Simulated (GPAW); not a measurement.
Two runs on CaSe (Fm-3m).

The database entry behind the starting cell differs from later determinations by our own check (0.1 to 0.3 % short, probably kX units), so it need not match the best structure at ambient conditions.

```
Ca Se
1.0
     0.00000    2.95600    2.95600
     2.95600    0.00000    2.95600
     2.95600    2.95600    0.00000
Ca Se
1 1
Cartesian
  0.0000 0.0000 0.0000
  2.9560 2.9560 2.9560
```

The cell and positions come from the Crystallography Open Database and are kept as given unless a step says otherwise.

The first (GPAW, G0W0 on PBE, PAW, 4×4×4 mesh, 215 bands, screening to 150 eV, Godby-Needs plasmon pole) moved the gap on the mesh from 2.05 eV to 3.74 eV.

**Question.** What gap does the second give (GPAW, G0W0 on PBE, PAW, 4×4×4 mesh, 215 bands, screening to 150 eV, full frequency, Hilbert transform)?

3.76 eV, that is +0.02 eV from the first. These two treatments agree here; that need not hold for other pole counts or grids.

These stock PAW sets were not made for GW; the filled d or f shell of Se lies in the frozen core, which bears on start and correction.

In the G0W0 run levels were corrected at 2 k points alone, so a gap called «on the mesh» is the least over those, and an edge elsewhere would be missed.

Measured cost of this study's runs, whether or not they are used above (GPAW, PBE, CaSe, 2 atoms, cutoff 450 eV), all on 4 MPI ranks of Arm Neoverse V1, shared host:

| run | k-mesh | bands | screening cutoff | frequencies | wall time |
| --- | --- | --- | --- | --- | --- |
| SCF | 8×8×8 | – | – | – | 6.7 s |
| states at fixed density | 4×4×4 | 473 | – | – | 8.9 s |
| G0W0 | 4×4×4 | 215 | 150 eV | plasmon pole | 63 s |
| G0W0 | 4×4×4 | 215 | 150 eV | full frequency | 2.4 min |

Each time is that of one step. Some steps read the files of earlier runs, which need not all be listed here.

[Paths, hosts, dates, memory and timing lines, banners, echoed tables and standing remarks are left out of the program output.]

[Logs are printed without paths, hosts, clocks, repeated set-up lines and the standing remarks that a program may print on its own settings, such as how far it seeks lower states.]

[Runs of the session that timed out or met a known fault of the program may be left out.]

[Hosts, paths, dates, database ids (printed as entryN), source tags and the programs' standing remarks are cut or masked in the printed files.]
